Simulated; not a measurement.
## BAs (F-43m) under biaxial strain in the (111) plane

Aim: how do the optical modes of BAs (F-43m) shift and split under this strain?

Calculated with an electronic-structure code; DFT PBE, scalar-relativistic, plane waves, PAW; PAW set soft_1.

### 1. The starting structure

The structure is cubic, space group F-43m (No. 216). The conventional cell has a = 4.777 Å, b = 4.777 Å, c = 4.777 Å, α = 90.00°, β = 90.00°, γ = 90.00°. B has 4 As at 2.07 Å nearest. As has 4 B at 2.07 Å nearest. Farther neighbours are not listed.

### 2. Relaxation

Harmonic phonons are second derivatives at a point where the forces vanish, and they are wanted at zero stress, so atoms and cell are relaxed first.

input.yaml reads:

```yaml
crystal:
  lattice:
    - [0.0, 2.3885, 2.3885]
    - [2.3885, 0.0, 2.3885]
    - [2.3885, 2.3885, 0.0]
  atoms:
    - { symbol: B, position: [0.0, 0.0, 0.0] }
    - { symbol: As, position: [0.75, 0.75, 0.75] }
kpoints:
  mp_grid: { grid: [10, 10, 10] }
hamiltonian:
  xc: pbe
  pseudopotentials: { kind: paw, paw: { folder: soft_1 } }
scf:
  occupations: { method: gaussian, width: 0.02 }
output:
  forces: true
  stress: true
  eigenvalues: true
  write_density: true
  write_potential: true
  elf: true
  volumetric_format: npy
relax:
  adjacent_minimum: "off"
  f_tol: 0.005
  max_steps: 80
  cell: { stress_tol: 0.05 }
```

Command:

```bash
$ dft run input.yaml --threads 4 --pin off --max-ram 10240MiB --backend cpu --events-out ev --progress --plain --runs-dir out
```

Numbers of over 12 decimals in the logs are rounded to 6 here.

Output:

```text
Engine: dft, aarch64-unknown-linux-gnu
Pseudopotentials: kind: paw
Pseudopotential: B, paw, valence charge 3, recommended cutoff 420 eV (normal), soft_1/B.paw
Pseudopotential: As, paw, valence charge 15, recommended cutoff 420 eV (normal), soft_1/As.paw
Functional definition: PBE
  parameter kappa = 0.804
  parameter beta = 0.066725
  exchange = pbe_x(kappa = kappa, mu = beta*pi^2/3)
  correlation = pbe_c(beta = beta)
Crystal: 2 atoms, lattice volume = 27.252 Å³
Basis set: ecut = 420 eV, 531 PW (Γ), exchange–correlation on 48×48×48 points (8 copies of the dense FFT grid, shifted against one another)
Bands: 13, of which v1, the nominal top of the filled ones, is band 9 counted from 1 (8 counted from 0)
Symmetry: 24 space group operations
Space group: F-43m (ITA 216), of the structure as read, at distance tolerance 3.0e-5 Å
k-points: 47 of 1000 (time reversal used)
Non-local potential: B, projectors of the file, l = 0: 2, l = 1: 2, l = 2: 1
Non-local potential: As, projectors of the file, l = 0: 2, l = 1: 2, l = 2: 3, l = 3: 1
PAW form: soft (Blöchl's): semilocal exchange-correlation on the pseudo side does not see the compensation charge
PAW one-centre angular grid: B, 110 points (default); XC on 64 Gauss nodes
PAW one-centre angular grid: As, 590 points (default); XC on 64 Gauss nodes
Initial density: superposition of atomic densities (chi_scale 0.1, normalization cell, long waves kept (reshape's long-wave potential 0.00 eV rms))
Initial wavefunctions: pseudopotential atomic-orbital guess
Functional: x = pbe(κ = 0.804, μ = 0.219515), c = pbe(β = 0.066725)
SCF iter   1: F=—  HF=-5012.743948 eV  |F-HF|=—  |Δ(HF+E_count)|=         —  Δρ=7.79e-2  dr2=2.15e0  ethr=3.10e-3  ⟨swp⟩=5.7  Hψ=3449  notcnv=0
preconditioner: auto → none  [insulator: Δε(μ)=1.741 eV  Ē_g=12.442 eV  σ=0.020 eV  W_gap=1.00  n_scr=8 (ndim 8)  ℏωp=20.1 eV  f_vac=0.000  D(μ)=0.00/eV (n_scr^D=0)  ε∞_Penn≈3.6]
SCF iter   2: F=—  HF=-5012.138143 eV  |F-HF|=—  |Δ(HF+E_count)|=   6.06e-1  Δρ=2.58e-2  dr2=1.57e-1  ethr=3.10e-3  ⟨swp⟩=3.0  Hψ=1421  notcnv=0
SCF iter   3: F=—  HF=-5012.107638 eV  |F-HF|=—  |Δ(HF+E_count)|=   3.05e-2  Δρ=1.12e-2  dr2=2.31e-2  ethr=8.70e-4  ⟨swp⟩=2.6  Hψ=1077  notcnv=0
SCF iter   4: F=—  HF=-5012.107522 eV  |F-HF|=—  |Δ(HF+E_count)|=   1.16e-4  Δρ=4.58e-3  dr2=4.49e-3  ethr=1.28e-4  ⟨swp⟩=3.0  Hψ=1091  notcnv=0
SCF iter   5: F=—  HF=-5012.106737 eV  |F-HF|=—  |Δ(HF+E_count)|=   7.85e-4  Δρ=1.01e-3  dr2=2.06e-4  ethr=2.50e-5  ⟨swp⟩=3.0  Hψ=1219  notcnv=0
SCF iter   6: F=—  HF=-5012.106752 eV  |F-HF|=—  |Δ(HF+E_count)|=   1.53e-5  Δρ=1.26e-4  dr2=2.99e-6  ethr=1.15e-6  ⟨swp⟩=2.9  Hψ=1059  notcnv=0
SCF iter   7: F=—  HF=-5012.106754 eV  |F-HF|=—  |Δ(HF+E_count)|=   1.84e-6  Δρ=7.80e-6  dr2=1.19e-8  ethr=5.56e-10  ⟨swp⟩=6.6  Hψ=3885  notcnv=0
SCF iter   8: F=-5012.106754 eV  HF=-5012.106754 eV  |F-HF|=9.09e-12  |Δ(HF+E_count)|=   2.23e-8  Δρ=4.75e-7  dr2=5.76e-11  ethr=6.63e-11  ⟨swp⟩=4.9  Hψ=3010  notcnv=0
SCF 1 converged in 8 iterations: F = -5012.106754 eV  dr2 = 5.76e-11
  greatest PAW one-centre occupation: 0.999 electrons in one spin orbital (limit 2), on the As atom at site 1 (counted from 0), in its partial waves of l = 2
relax step   1: F+E_penalty+E_count = -5012.10675410 eV  Δ(F+E_penalty+E_count) = +0.000e0 eV  max|allowed force component| = 2.515e-16 eV/Å  Δτ_max = 0.0000 Å  P = +2.769 GPa  Ω = 27.252 Å³  (8 SCF iters, dr2 threshold 1.00e-7 eV, accepted)
Crystal: 2 atoms, lattice volume = 27.650 Å³
Basis set: ecut = 420 eV, 537 PW (Γ), exchange–correlation on 48×48×48 points (8 copies of the dense FFT grid, shifted against one another)
Initial density: handed on by an earlier stage of this run
Initial wavefunctions: those handed on with the density
iter 1 solved again at ethr=1.13e-5 eV; its pass at ethr=3.10e-3 eV (dr2=2.03e-3 eV) is discarded
SCF iter   1: F=—  HF=-5012.111496 eV  |F-HF|=—  |Δ(HF+E_count)|=         —  Δρ=2.21e-3  dr2=2.02e-3  ethr=1.13e-5  ⟨swp⟩=1.8  Hψ=3923  notcnv=0
preconditioner: auto → none  [insulator: Δε(μ)=1.187 eV  Ē_g=12.298 eV  σ=0.020 eV  W_gap=1.00  n_scr=8 (ndim 8)  ℏωp=20.0 eV  f_vac=0.002  D(μ)=0.00/eV (n_scr^D=0)  ε∞_Penn≈3.6]
SCF iter   2: F=—  HF=-5012.110908 eV  |F-HF|=—  |Δ(HF+E_count)|=   5.88e-4  Δρ=5.18e-4  dr2=9.60e-5  ethr=1.12e-5  ⟨swp⟩=2.0  Hψ=948  notcnv=0
SCF iter   3: F=—  HF=-5012.110890 eV  |F-HF|=—  |Δ(HF+E_count)|=   1.85e-5  Δρ=1.96e-4  dr2=1.25e-5  ethr=5.33e-7  ⟨swp⟩=2.6  Hψ=967  notcnv=0
SCF iter   4: F=—  HF=-5012.110892 eV  |F-HF|=—  |Δ(HF+E_count)|=   2.39e-6  Δρ=6.15e-5  dr2=1.36e-6  ethr=6.97e-8  ⟨swp⟩=2.2  Hψ=1042  notcnv=0
SCF iter   5: F=-5012.110892 eV  HF=-5012.110892 eV  |F-HF|=5.34e-8  |Δ(HF+E_count)|=   2.18e-7  Δρ=1.39e-5  dr2=4.36e-8  ethr=1.11e-9  ⟨swp⟩=8.9  Hψ=4246  notcnv=0
SCF 2 converged in 5 iterations: F = -5012.110892 eV  dr2 = 4.36e-8
  Residual-converged pass: ⟨swp⟩=1.0  Hψ=800  notcnv=0  max |occ|·‖R‖ = 7.1e-9 eV (tolerance 1.0e-8 eV)  dr2=4.36e-8  dr2_onsite=8.37e-9  max |Δocc| = 0.0e0
relax step   2: F+E_penalty+E_count = -5012.11089219 eV  Δ(F+E_penalty+E_count) = -4.138e-3 eV  max|allowed force component| = 2.024e-17 eV/Å  Δτ_max = 0.0000 Å  P = +0.751 GPa  Ω = 27.650 Å³  energy of the carried Pulay correction = -2.022e-4 eV  (5 SCF iters, dr2 threshold 2.00e-7 eV, accepted)
Crystal: 2 atoms, lattice volume = 27.801 Å³
iter 1 solved again at ethr=1.58e-6 eV; its pass at ethr=3.10e-3 eV (dr2=2.84e-4 eV) is discarded
SCF iter   1: F=—  HF=-5012.111263 eV  |F-HF|=—  |Δ(HF+E_count)|=         —  Δρ=8.19e-4  dr2=2.82e-4  ethr=1.58e-6  ⟨swp⟩=2.0  Hψ=3842  notcnv=0
preconditioner: auto → none  [insulator: Δε(μ)=1.200 eV  Ē_g=12.254 eV  σ=0.020 eV  W_gap=1.00  n_scr=8 (ndim 8)  ℏωp=19.9 eV  f_vac=0.002  D(μ)=0.00/eV (n_scr^D=0)  ε∞_Penn≈3.6]
SCF iter   2: F=—  HF=-5012.111183 eV  |F-HF|=—  |Δ(HF+E_count)|=   8.01e-5  Δρ=1.97e-4  dr2=1.41e-5  ethr=1.57e-6  ⟨swp⟩=2.0  Hψ=783  notcnv=0
SCF iter   3: F=—  HF=-5012.111180 eV  |F-HF|=—  |Δ(HF+E_count)|=   3.56e-6  Δρ=7.54e-5  dr2=1.87e-6  ethr=7.81e-8  ⟨swp⟩=2.6  Hψ=960  notcnv=0
SCF iter   4: F=—  HF=-5012.111180 eV  |F-HF|=—  |Δ(HF+E_count)|=   4.51e-7  Δρ=2.44e-5  dr2=2.16e-7  ethr=1.04e-8  ⟨swp⟩=2.4  Hψ=1048  notcnv=0
SCF iter   5: F=-5012.111180 eV  HF=-5012.111180 eV  |F-HF|=9.05e-9  |Δ(HF+E_count)|=   4.41e-8  Δρ=5.62e-6  dr2=7.30e-9  ethr=1.11e-9  ⟨swp⟩=8.0  Hψ=3668  notcnv=0
SCF 3 converged in 5 iterations: F = -5012.111180 eV  dr2 = 7.30e-9
relax step   3: F+E_penalty+E_count = -5012.11118016 eV  Δ(F+E_penalty+E_count) = -2.880e-4 eV  max|allowed force component| = 7.112e-17 eV/Å  Δτ_max = 0.0000 Å  P = +0.023 GPa  Ω = 27.801 Å³  energy of the carried Pulay correction = -2.782e-4 eV  (5 SCF iters, dr2 threshold 2.00e-7 eV, accepted)
Initial wavefunctions: pseudopotential atomic-orbital guess (no wavefunctions were taken with the density)
iter 1 solved again at ethr=4.14e-8 eV; its pass at ethr=3.10e-3 eV (dr2=7.45e-6 eV) is discarded
SCF iter   1: F=—  HF=-5012.111476 eV  |F-HF|=—  |Δ(HF+E_count)|=         —  Δρ=3.63e-5  dr2=5.49e-8  ethr=4.14e-8  ⟨swp⟩=3.0  Hψ=5128  notcnv=0
preconditioner: auto → none  [insulator: Δε(μ)=1.204 eV  Ē_g=12.253 eV  σ=0.020 eV  W_gap=1.00  n_scr=8 (ndim 8)  ℏωp=19.9 eV  f_vac=0.001  D(μ)=0.00/eV (n_scr^D=0)  ε∞_Penn≈3.6]
SCF iter   2: F=—  HF=-5012.111476 eV  |F-HF|=—  |Δ(HF+E_count)|=   6.33e-7  Δρ=1.89e-5  dr2=1.69e-8  ethr=3.05e-10  ⟨swp⟩=2.0  Hψ=1033  notcnv=0
SCF iter   3: F=—  HF=-5012.111476 eV  |F-HF|=—  |Δ(HF+E_count)|=   7.05e-8  Δρ=4.11e-6  dr2=2.45e-9  ethr=9.37e-11  ⟨swp⟩=2.0  Hψ=799  notcnv=0
SCF iter   4: F=—  HF=-5012.111476 eV  |F-HF|=—  |Δ(HF+E_count)|=   1.89e-9  Δρ=6.56e-7  dr2=4.68e-11  ethr=1.36e-11  ⟨swp⟩=2.0  Hψ=1027  notcnv=0
SCF iter   5: F=-5012.111476 eV  HF=-5012.111476 eV  |F-HF|=5.46e-12  |Δ(HF+E_count)|=  1.06e-10  Δρ=1.30e-7  dr2=1.85e-12  ethr=1.00e-12  ⟨swp⟩=5.0  Hψ=2243  notcnv=0
SCF 4 converged in 5 iterations: F = -5012.111476 eV  dr2 = 1.85e-12
relax step   4: F+E_penalty+E_count = -5012.11147593 eV  Δ(F+E_penalty+E_count) = -2.958e-4 eV  max|allowed force component| = 4.973e-17 eV/Å  Δτ_max = 0.0000 Å  P = +0.038 GPa  Ω = 27.801 Å³  stress off target by 3.82e-2 GPa  SCF on the basis re-selected at this cell (its energy is not comparable with the rows above)  (5 SCF iters)
basis re-selected at this cell: Δ(F+E_penalty+E_count) = -2.958e-4 eV, ΔP = +0.015 GPa vs the last step (what re-selecting the basis moved, of the pressure what is left beyond the Pulay correction that the steps carried, after the strain that the cell walked since its last selection, with what the two solves' SCF thresholds leave and, on support functions, any second-order correction that the steps lacked; it is no m [...]
SCF converged after 5 iterations
Free energy (F): -5012.111476 eV
Harris-Foulkes:  -5012.111476 eV  (|F-HF|=5.46e-12)
Internal energy: -5012.111476 eV  (E = F + TS)
E sigma→0 (E₀):  -5012.111476 eV
Fermi energy:    10.995227 eV
--- Per-component energies (eV) ---
  E_band       = -222.662040
  E_kinetic    = 146.038039
  E_local      = -1972.222318  (includes V_loc(G=0)·N_el)
  E_nonlocal   = -384.212829
  E_hartree    = 1108.102324
  E_xc         = -103.049131
  E_vxc        = -112.241295  (∫ρ·V_xc dr)
  E_paw        = -2092.422568  (= ΣΔE_a)
  E_vpaw       = -116.228323  (= ΣTr[D̂ρ^β])
  E_aug_tail   = -0.000005  (compensation charges beyond the density's cutoff)
  E_ewald      = -1714.344987
  E_smearing   = -0.000000  (= −TS)
  E_closure    = 0.000000  (closes the sum)
  Σ components = -5012.111476   (vs F -5012.111476, Δ=0.00e0)
--- Forces (eV/Å), atoms counted from 1 ---
  atom   1  B     -0.00000000    -0.00000000     0.00000000
  atom   2  As     0.00000000     0.00000000     0.00000000
  max |Σ_I F_I| component: 1.04e-16 eV/Å
--- Stress (GPa, compression-positive) ---
        0.038236      -0.000000       0.000000
       -0.000000       0.038236       0.000000
       -0.000000       0.000000       0.038236
  P = ⅓ Tr σ = 0.0382 GPa (0.382 kbar)
--- Band table (eV; the first three rows and the last of 47) ---
  k-point 0: bands = [... 5 lower, -4.8277, 10.3932, 10.3932, 10.3932, 13.6481, 13.6481, 13.6481, 14.8107]
  k-point 1: bands = [... 5 lower, -4.6666, 9.0096, 10.0989, 10.0989, 13.7484, 14.0370, 14.0370, 15.7355]
  k-point 2: bands = [... 5 lower, -4.1919, 6.6790, 9.5360, 9.5360, 13.5011, 14.7448, 14.7448, 17.4083]
  k-point 46: bands = [... 5 lower, -0.6183, 2.3775, 5.1575, 5.4088, 14.9153, 15.1999, 18.1040, 18.2402]
--- Relaxed structure (3 steps of the walk, 3 accepted, 1 SCFs on fresh bases) ---
  F+E_penalty+E_count = -5012.11147593 eV   max|allowed force component| = 4.973e-17 eV/Å   (the final SCF, on the basis selected at the relaxed cell)
  cell:  # Å, volume = 27.8012 Å³
    - [0, 2.404425, 2.404425]
    - [2.404425, 0, 2.404425]
    - [2.404425, 2.404425, 0]
  atoms:
    - { symbol: B, position: [0, 0, 0] }
    - { symbol: As, position: [0.75, 0.75, 0.75] }
```

Run time: 2 s. Hardware: 4 threads of Arm Neoverse V2, shared host; peak memory 0.32 GiB; 7.1 s of CPU time.

Step by step:

```
step  energy less that of the first step (eV)  largest force component (eV/Å)  pressure (GPa)  volume (Å³)
   1                                   0.0000                          0.0000            2.77        27.25
   2                                  -0.0041                          0.0000            0.75        27.65
   3                                  -0.0044                          0.0000            0.02        27.80
  4*                                  -0.0047                          0.0000            0.04        27.80
```

Relaxation steps marked * repeat the geometry before them on a plane-wave basis chosen anew for their cell, so energy and pressure can jump there.

The run keeps the 24 symmetry operations that it works with, so distortions that break them were not tested.

```
conventional cell, symmetrised  before  after  change
                         a (Å)   4.777  4.809  +0.7 %
                         b (Å)   4.777  4.809  +0.7 %
                         c (Å)   4.777  4.809  +0.7 %
              volume (Å³/atom)   13.63  13.90  +2.0 %
```

Final coordinates:

```xyz
2
Lattice="0.0000 2.4044 2.4044 2.4044 0.0000 2.4044 2.4044 2.4044 0.0000" Properties=species:S:1:pos:R:3 pbc="T T T"
B     0.0000    0.0000    0.0000
As    3.6066    3.6066    3.6066
```

Numbers from this step:

```
pressure          : 0.03824 GPa
gap on the k-mesh : 1.204 eV
volume per atom   : 13.90 Å³
```

ELF in the ac plane of a cell with a along [110], b along [-110] and c along [001] of the cube at fractional y = 0.500, with atoms of B and As within 0.2 Å of it. It is the smooth field of the valence electrons, not physical close to the nuclei.

Ten even steps from '_' (0.01) to '@' (0.86), each cell a mean:
```
**++==..____..==++****++::______::++**
==++++--....--++++====++==::__::==++==
..--**++----++**--....++**==--==**++..
..--##%%****%%##--__..**%%##**##%%++..
==**@@@@####@@@@**==++%%@@%%**%%@@%%++
**%%@@%%::::%%@@%%**##@@@@++..++@@@@##
==**##++____++##**==++##**::__::####++
..::==++--==++==::....--++==--==++--..
____::++****++::______..==******==..__
____..--====--..________::====--::____
______........____________......______
..________________....______________..
==--..________..--==--::__________::--
```
Columns run along a (6.8 Å), rows up along c (4.8 Å), edges of the conventional cell, whose origin can differ from the input's. Atoms in or near the plane, at fractional coordinates: B at (0.75, 0.50), B at (0.25, 0.50), As at (0.50, 0.75), As at (0.00, 0.75).

Valence density in the ac plane of a cell with a along [110], b along [-110] and c along [001] of the cube at fractional y = 0.500, with atoms of B and As within 0.2 Å of it. It is the smooth field of the valence electrons, not physical close to the nuclei.

Ten steps, logarithmic in the rise over the least value, from '_' (0 e/Å³) to '@' (29 e/Å³), each cell a mean:
```
::....________....::::..__________..::
++--..________..--++++::..______..::++
@@**::..____..::##@@%%==....__....==%%
@@##--::....::--##@@%%==::......::==@@
**==::::::::::::==**++--::::::::::--++
::::::::::::::::::::::::::::::::::::::
......::::::::..........::::..::::....
____....::::....________..::::::..____
______........__________........______
________....________________..________
______________________________________
______________________________________
______________________________________
```
Columns run along a (6.8 Å), rows up along c (4.8 Å), edges of the conventional cell, whose origin can differ from the input's. Atoms in or near the plane, at fractional coordinates: B at (0.75, 0.50), B at (0.25, 0.50), As at (0.50, 0.75), As at (0.00, 0.75).

Electrostatic potential energy in the ac plane of a cell with a along [110], b along [-110] and c along [001] of the cube at fractional y = 0.500, with atoms of B and As within 0.2 Å of it. With pseudopotentials it is smooth inside the atoms' cores, unlike the true potential.

Values in eV, 7 rows by 16 columns, each cell a mean:
```
 -2  -1   8  12  12  10   2  -2  -2  -1   8  12  12  10   2  -2
 20   2  -1  10  11   5  -5  16  20   2  -1  10  11   5  -5  16
  3  -3   1  -7 -11   0  -2   0   3  -3   1  -7 -11   0  -2   0
  8   9  -2 -28 -30 -13   7   9   8   9  -2 -28 -30 -13   7   9
 13  12   9   1  -2   7  12  13  13  12   9   1  -2   7  12  13
 13  13  13  12  12  12  13  13  13  13  13  12  12  12  13  13
 11  12  12  13  13  13  12  11  11  12  12  13  13  13  12  11
```
Columns run along a (6.8 Å; values clipped at the 3rd and 97th percentile), rows up along c (4.8 Å), edges of the conventional cell, whose origin can differ from the input's. Atoms in or near the plane, at fractional coordinates: B at (0.75, 0.50), B at (0.25, 0.50), As at (0.50, 0.75), As at (0.00, 0.75).

In this step the volume went from 13.63 to 13.90 Å³/atom.

### 3. Tight relaxation

Phonons need small forces and stress, so the relaxation is finished with tight tolerances on 12×12×12 k points.

input.yaml reads:

```yaml
crystal:
  lattice:
    - [0.0, 2.4044247869, 2.4044247869]
    - [2.4044247869, 0.0, 2.4044247869]
    - [2.4044247869, 2.4044247869, 0.0]
  atoms:
    - { symbol: B, position: [0.0, 0.0, 0.0] }
    - { symbol: As, position: [0.75, 0.75, 0.75] }
kpoints:
  mp_grid: { grid: [12, 12, 12] }
hamiltonian:
  xc: pbe
  pseudopotentials: { kind: paw, paw: { folder: soft_1 } }
scf:
  occupations: { method: fixed }
output:
  forces: true
  stress: true
  eigenvalues: true
relax:
  adjacent_minimum: "off"
  f_tol: 0.001
  max_steps: 60
  cell: { stress_tol: 0.01 }
```

Output:

```text
[...]
Crystal: 2 atoms, lattice volume = 27.801 Å³
Basis set: ecut = 420 eV, 537 PW (Γ), exchange–correlation on 48×48×48 points (8 copies of the dense FFT grid, shifted against one another)
Bands: 13, of which v1, the nominal top of the filled ones, is band 9 counted from 1 (8 counted from 0)
Symmetry: 24 space group operations
[...]
k-points: 72 of 1728 (time reversal used)
[...]
k-point 71: bands = [... 5 lower, -0.6068, 2.4289, 5.0302, 5.3202, 15.6488, 16.2166, 17.1596, 17.3075]
--- Relaxed structure (3 steps of the walk, 3 accepted, 1 SCFs on fresh bases) ---
[...]
cell:  # Å, volume = 27.8095 Å³
    - [0, 2.404664, 2.404664]
    - [2.404664, 0, 2.404664]
    - [2.404664, 2.404664, 0]
  atoms:
    - { symbol: B, position: [0, 0, 0] }
    - { symbol: As, position: [0.75, 0.75, 0.75] }
[key lines of the parts left out:]
SCF converged after 5 iterations
Free energy (F): -5012.111814 eV
Fermi energy:    10.388452 eV
P = ⅓ Tr σ = -0.0001 GPa (-0.001 kbar)
```

Elapsed: 2.5 s, on 4 threads; peak memory 0.33 GiB; 8.8 s of CPU time.

Little changed from the start: no atom moved by 0.005 Å and no cell edge by 0.1 %.

This step gave:

| Property | Result |
| --- | --- |
| pressure | -5.96e-5 GPa |
| gap on the k-mesh | 1.213 eV |

The forces vanish by symmetry and the pressure is 0.000 GPa, within the tolerances set. The cell now holds 13.90 Å³/atom.

(Continued in part 2 of 3.)

[Logs are printed without paths, hosts, clocks, repeated set-up lines and the standing remarks that a program may print on its own settings, such as how far it seeks lower states.]

[Hosts, paths, dates, database ids (printed as entryN), source tags and the programs' standing remarks are cut or masked in the printed files.]
